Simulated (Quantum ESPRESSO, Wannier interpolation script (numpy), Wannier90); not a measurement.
# Strain and the Hall conductivities of Mo, part 2 of 2

Aim: follow the Hall conductivities of Mo as the cell is strained.

Quantum ESPRESSO and Wannier90; PBE, plane waves, spinors with spin–orbit coupling; Wannier interpolation.

So far, spin Hall conductivity: step 6 (Berry-phase sums) -268.

**9. Interpolation on dense meshes**

Level of this step: Wannier interpolation of PBE plane-wave DFT on spinors with spin-orbit coupling, PseudoDojo norm-conserving fully relativistic potentials; rigid bands, intrinsic parts (Wannier interpolation script (numpy)).

The same sums are made on Wannier90's model.

Input file berry.in:

```
seed = w
model = wannier90
reduce_mesh = true
fermi_energy = 21.47412
temperature = 300
threads = 4
electrons = 6
meshes = 36 36 36  78 78 78  114 114 114
outer_window = 14.02 61.97
frozen_window = 14.02 24.47
l_leaves_out = 2  # p shells of the metals
broadening = 0.05
```

Started as:

```sh
$ python berry.py berry.in
```

What it wrote:

```text
Wannier interpolation of Berry-phase quantities

 bands 38, functions 18, k-points 216 (6 6 6), neighbours 12
 states in the outer window: 30 to 36; frozen: 4 to 12
 subspace: Omega_I = 16.5845 A^2 [...]; least singular value of the projections 5.08e-02; [...]; share on the trial orbitals 0.9800
 total spread 19.8339 A^2
   n      centre (A)                     spread (A^2)
   1    0.0000    0.0001    0.8409     1.1554
   2   -0.7981    0.0004    0.0002     1.2229
   3    0.0000   -0.0001   -0.8409     1.1555
   4   -0.0002    0.0000   -0.8409     1.1555
   5   -0.7981    0.0005    0.0000     1.2229
   6    0.7981   -0.0003   -0.0002     1.2229
[...]
sums are averaged over 32 operations of the point group (16 with time reversal)
 Fermi level of the model for 6 electrons at 300 K: 21.4735 eV (-1 meV from the typed one)
 model ready after 10 s

 anomalous Hall conductivity at the Fermi level (S/cm)
   mesh            T = 0: yz          zx          xy    |  T: yz          zx          xy       seconds   points summed
   36   36   36          0.0         0.0         0.0  |         0.0         0.0         0.0      13.8     46656
   78   78   78          0.0         0.0         0.0  |         0.0         0.0         0.0      12.5     42336
  114  114  114          0.0         0.0         0.0  |         0.0         0.0         0.0      32.1    118800
 mesh 36 36 36: spin Hall z:xy x:yz y:zx    -303.8    -277.4    -304.0; orbital    4535.2    4890.2    4389.9; Nernst   0.000   0.000   0.000
 mesh 78 78 78: spin Hall z:xy x:yz y:zx    -306.9    -273.2    -305.1; orbital    4542.4    4892.4    4389.5; Nernst   0.000   0.000   0.000
 mesh 114 114 114: spin Hall z:xy x:yz y:zx    -307.3    -273.6    -305.6; orbital    4538.9    4892.0    4388.2; Nernst   0.000   0.000   0.000
 largest part removed by the averaging on the shifted mesh 36 36 36 (noise of model and mesh): ahc 0, shc 13, ohc 75

 at the Fermi level, T = 300 K: states below 6.000, density of states 0.621 /eV a cell
[...]
plasma energies xx yy zz (eV):    8.548    8.548    8.372
[...]
spin Hall conductivity ((hbar/e) S/cm); rows current, columns field
   x         0.0        0.0        0.0
             0.0        0.0     -273.6
             0.0      305.6        0.0
   y         0.0        0.0      273.6
             0.0        0.0        0.0
          -305.6        0.0        0.0
   z         0.0     -307.3        0.0
           307.3        0.0        0.0
             0.0        0.0        0.0
 orbital (atom-centred) Hall conductivity ((hbar/e) S/cm); rows current, columns field
   x         0.0        0.0        0.0
             0.0        0.0     4892.0
             0.0    -4388.2        0.0
   y         0.0        0.0    -4892.0
             0.0        0.0        0.0
          4388.2        0.0        0.0
   z         0.0     4538.9        0.0
         -4538.9        0.0        0.0
             0.0        0.0        0.0
[...]
done after 68 s
```

Run time: 69 s. Hardware: 4 threads of Intel Xeon at 2.70GHz, shared host; peak memory 0.33 GiB; 4 min of CPU time.

The model follows the run's bands within 1.5 eV of the Fermi energy to 18 meV r.m.s. and 58 meV at worst, inside the 50 and 400 meV that were set as limits.

On the meshes from coarse to fine the spin Hall component z:xy at 300 K reads -304, -307 and -307 (hbar/e) S/cm. The last step changes it by under 1 %, so at the Fermi energy the sum has settled for this model.

**10. The state with spin–orbit coupling, Quantum ESPRESSO**

The cell is changed (volume strain +0.060, counted from the unstrained cell), and the chain is run anew.

The cell differs from the one that the last finished run ended in (a 2.727 → 2.779 Å, b 2.727 → 2.779 Å, c 2.727 → 2.779 Å, α 111.1 → 109.5°, β 111.1 → 109.5°, γ 106.3 → 109.5°).

Input file scf.in:

```
&control
  calculation = 'scf', prefix = 'w', outdir = './tmp', pseudo_dir = './pseudo'
/
&system
  ibrav = 0, nat = 1, ntyp = 1
  ecutwfc = 68
  occupations = 'smearing', smearing = 'fd', degauss = 0.003675
  nbnd = 29
  noncolin = .true., lspinorb = .true.
/
&electrons
  conv_thr = 1e-09, mixing_beta = 0.4, mixing_mode = 'plain', electron_maxstep = 100
/
CELL_PARAMETERS angstrom
 -1.60427411 1.60427411 1.60427411
 1.60427411 -1.60427411 1.60427411
 1.60427411 1.60427411 -1.60427411
ATOMIC_SPECIES
 Mo 1.0 Mo.upf
ATOMIC_POSITIONS crystal
 Mo 0.00000000 0.00000000 0.00000000
K_POINTS automatic
 9 9 9 0 0 0
```

Started as:

```sh
$ OMP_NUM_THREADS=1 mpirun -n 4 pw.x -nk 4 -in scf.in > scf.out
```

What it wrote:

```text
[excerpt: banner, timings and solver notes left out]
[banner, memory and clock lines left out]
     bravais-lattice index     =            0
     lattice parameter (alat)  =       5.2510  a.u.
     unit-cell volume          =     111.4531 (a.u.)^3
     number of atoms/cell      =            1
     number of atomic types    =            1
     number of electrons       =        14.00
     number of Kohn-Sham states=           29
[...]
The total energy is F=E-TS. E is the sum of the following terms:
     one-electron contribution =     -20.90939406 Ry
     hartree contribution      =      18.57091319 Ry
     xc contribution           =     -20.56599055 Ry
     ewald contribution        =    -117.64095716 Ry
     convergence has been achieved in   8 iterations
     XML data file, charge density, pseudopotentials, collected wavefunctions
                                        0.00s GPU  (     280 calls)
                                        0.00s GPU  (     280 calls)
[key lines of the parts left out:]
!    total energy              =    -140.54589492 Ry
the Fermi energy is    20.0448 ev
```

It took 7.8 s on 4 MPI ranks; 29 s of CPU time.

This step gave:

* Fermi energy: 20.04 eV

The run, held to time reversal, converged; its Fermi energy lies at 20.04 eV on this program's zero.

**11. Subspace and localisation**

Wannier90 is run for this member, with up to 200 localisation steps.

Input file w.win:

```
num_wann = 18
num_bands = 38
exclude_bands = 1-8
dis_win_max = 59.78
dis_froz_max = 23.04
dis_num_iter = 200
dis_conv_tol = 1e-7
dis_mix_ratio = 0.8
num_iter = 200
conv_tol = 1e-6
conv_window = 4
num_print_cycles = 50
guiding_centres = true
spinors = true
spn_formatted = true
write_u_matrices = true
begin projections
f=0.000000,0.000000,0.000000:s;p;d
end projections
begin unit_cell_cart
ang
 -1.60427411 1.60427411 1.60427411
 1.60427411 -1.60427411 1.60427411
 1.60427411 1.60427411 -1.60427411
end unit_cell_cart
begin atoms_frac
Mo 0.00000000 0.00000000 0.00000000
end atoms_frac
mp_grid = 6 6 6
begin kpoints
 0.0000000000 0.0000000000 0.0000000000
 0.0000000000 0.0000000000 0.1666666667
 0.0000000000 0.0000000000 0.3333333333
 ... (the rest of the uniform mesh)
end kpoints
```

Started as:

```sh
$ OMP_NUM_THREADS=1 mpirun -n 4 wannier90.x w > wannier90.out
```

What it wrote:

```text
[excerpt: banners, tables of k-points and intermediate centres left out]
                                    SYSTEM
                                    ------
                              Lattice Vectors (Ang)
                    a_1    -1.604274   1.604274   1.604274
                    a_2     1.604274  -1.604274   1.604274
                    a_3     1.604274   1.604274  -1.604274
                   Unit Cell Volume:      16.51565  (Ang^3)
                        Reciprocal-Space Vectors (Ang^-1)
                    b_1    -0.000000   1.958264   1.958264
[...]
 All done: wannier90 exiting
```

Numbers from this step:

```yaml
gauge_invariant_spread: 16.61 Å²
diagonal_spread: 0.008563 Å²
off_diagonal_spread: 3.081 Å²
total_spread: 19.70 Å²
```

Interpolated by postw90 (geninterp) along a path through the zone, the model misses the run's bands near the Fermi energy by 10 meV r.m.s. (40 meV at most).

**12. Berry-phase sums**

The same sums are made on Wannier90's model.

Input file berry.in:

```
seed = w
model = wannier90
reduce_mesh = true
fermi_energy = 20.04482
temperature = 300
threads = 4
electrons = 6
meshes = 42 42 42  90 90 90  138 138 138
outer_window = 12.81 59.78
frozen_window = 12.81 23.04
l_leaves_out = 2  # p shells of the metals
broadening = 0.05
```

Started as:

```sh
$ python berry.py berry.in
```

What it wrote:

```text
Wannier interpolation of Berry-phase quantities

 bands 38, functions 18, k-points 216 (6 6 6), neighbours 12
 states in the outer window: 30 to 36; frozen: 4 to 12
 subspace: Omega_I = 16.6057 A^2 [...]; least singular value of the projections 6.13e-02; [...]; share on the trial orbitals 0.9793
 total spread 19.6953 A^2
   n      centre (A)                     spread (A^2)
   1    0.8222   -0.0003   -0.0005     1.1797
   2    0.8222    0.0002    0.0003     1.1798
   3    0.0005   -0.0002    0.8222     1.1797
   4    0.0003    0.0001   -0.8222     1.1797
   5   -0.8222    0.0002    0.0004     1.1797
   6   -0.8222   -0.0001   -0.0003     1.1797
[...]
sums are averaged over 96 operations of the point group (48 with time reversal)
 Fermi level of the model for 6 electrons at 300 K: 20.0572 eV (+12 meV from the typed one)
 model ready after 7 s

 anomalous Hall conductivity at the Fermi level (S/cm)
   mesh            T = 0: yz          zx          xy    |  T: yz          zx          xy       seconds   points summed
   42   42   42          0.0         0.0         0.0  |         0.0         0.0         0.0      28.3     74088
   90   90   90          0.0         0.0         0.0  |         0.0         0.0         0.0      10.1     25920
  138  138  138          0.0         0.0         0.0  |         0.0         0.0         0.0      28.8     78624
 mesh 42 42 42: spin Hall z:xy x:yz y:zx    -275.0    -275.0    -275.0; orbital    4411.0    4411.0    4411.0; Nernst   0.000   0.000   0.000
 mesh 90 90 90: spin Hall z:xy x:yz y:zx    -276.3    -276.3    -276.3; orbital    4410.7    4410.7    4410.7; Nernst   0.000   0.000   0.000
 mesh 138 138 138: spin Hall z:xy x:yz y:zx    -276.3    -276.3    -276.3; orbital    4412.1    4412.1    4412.1; Nernst   0.000   0.000   0.000
 largest part removed by the averaging on the shifted mesh 42 42 42 (noise of model and mesh): ahc 0, shc 9, ohc 56

 at the Fermi level, T = 300 K: states below 5.999, density of states 0.605 /eV a cell
[...]
plasma energies xx yy zz (eV):    7.885    7.885    7.885
[...]
spin Hall conductivity ((hbar/e) S/cm); rows current, columns field
   x         0.0        0.0        0.0
             0.0        0.0     -276.3
             0.0      276.3        0.0
   y         0.0        0.0      276.3
             0.0        0.0        0.0
          -276.3        0.0        0.0
   z         0.0     -276.3        0.0
           276.3        0.0        0.0
             0.0        0.0        0.0
 orbital (atom-centred) Hall conductivity ((hbar/e) S/cm); rows current, columns field
   x         0.0        0.0        0.0
             0.0        0.0     4412.1
             0.0    -4412.1        0.0
   y         0.0        0.0    -4412.1
             0.0        0.0        0.0
          4412.1        0.0        0.0
   z         0.0     4412.1        0.0
         -4412.1        0.0        0.0
             0.0        0.0        0.0
[...]
done after 74 s
```

Elapsed: 75 s, on 4 threads; peak memory 0.33 GiB.

The model follows the run's bands within 1.5 eV of the Fermi energy to 10 meV r.m.s. and 40 meV at worst, inside the 50 and 400 meV that were set as limits.

On the meshes from coarse to fine the spin Hall component z:xy at 300 K reads -275, -276 and -276 (hbar/e) S/cm. The last step changes it by under 1 %, so at the Fermi energy the sum has settled for this model.

**13. The runs together**

| run | spin Hall conductivity ((hbar/e) S/cm) | miss along the path near the Fermi energy, r.m.s. (eV) |
| --- | --- | --- |
| unstrained | -268 | 0.013 |
| axial strain +0.040 | -307 | 0.0179 |
| volume strain +0.060 | -276 | 0.0103 |

The runs together, line z:xy. Spin Hall conductivity, z:xy against shift of the Fermi energy, zero at the neutral filling; values in (hbar/e) S/cm:

| shift of the Fermi energy (eV) | unstrained | axial strain +0.040 | volume strain +0.060 |
| --- | --- | --- | --- |
| -1.50 | -276 | -186 | -149 |
| -1.35 | -318 | -184 | -320 |
| -1.20 | -365 | -258 | -328 |
| -1.05 | -410 | -442 | -394 |
| -0.95 | -393 | -426 | -421 |
| -0.80 | -366 | -359 | -394 |
| -0.65 | -347 | -334 | -369 |
| -0.50 | -322 | -311 | -347 |
| -0.35 | -298 | -315 | -316 |
| -0.20 | -283 | -319 | -295 |
| -0.05 | -271 | -311 | -280 |
| 0.00 | -268 | -307 | -276 |
| 0.05 | -265 | -303 | -272 |
| 0.20 | -254 | -280 | -258 |
| 0.35 | -238 | -258 | -239 |
| 0.50 | -227 | -239 | -225 |
| 0.65 | -219 | -219 | -215 |
| 0.80 | -212 | -182 | -206 |
| 0.95 | -205 | -137 | -194 |
| 1.05 | -198 | -97.5 | -181 |
| 1.20 | -176 | -54.8 | -146 |
| 1.35 | -30 | 83.9 | 135 |
| 1.50 | 165 | 234 | 173 |

The three components z:xy, x:yz and y:zx, in (ħ/e) S/cm:

| run | z:xy | x:yz | y:zx |
| --- | --- | --- | --- |
| unstrained | -268 | -268 | -268 |
| axial strain +0.040 | -307 | -274 | -306 |
| volume strain +0.060 | -276 | -276 | -276 |

**14. Outcome**

```yaml
spin_hall_conductivity_z_xy_unstrained: -268 (hbar/e) S/cm
spin_hall_conductivity_z_xy_axial_strain_plus_0p040: -307 (hbar/e) S/cm
spin_hall_conductivity_z_xy_volume_strain_plus_0p060: -276 (hbar/e) S/cm
```

In words: The component that moves most, z:xy, spans -307 to -268 (ħ/e) S/cm over the 3 runs whose values stand. Axial strain changes the main axis by the stated share at fixed volume. Only the intrinsic part is computed; wherever there are carriers, scattering adds side-jump and skew parts of either sign.

[Logs and program files are shortened in this print: banners, set-up blocks, solver, clock and traceback lines can be left out without a mark of their own.]

[Logs are printed without paths, hosts, clocks, repeated set-up lines and the standing remarks that a program may print on its own settings, such as how far it seeks lower states.]

[Hosts, paths, dates, database ids (printed as entryN), source tags and the programs' standing remarks are cut or masked in the printed files.]

[Where a cell is said to come from a database of computed structures, the database is the Materials Project.]

[Lattice constants of own cells that a recipe calls measured were typed without a cited source.]

[This study's Quantum ESPRESSO runs used version 7.5.]
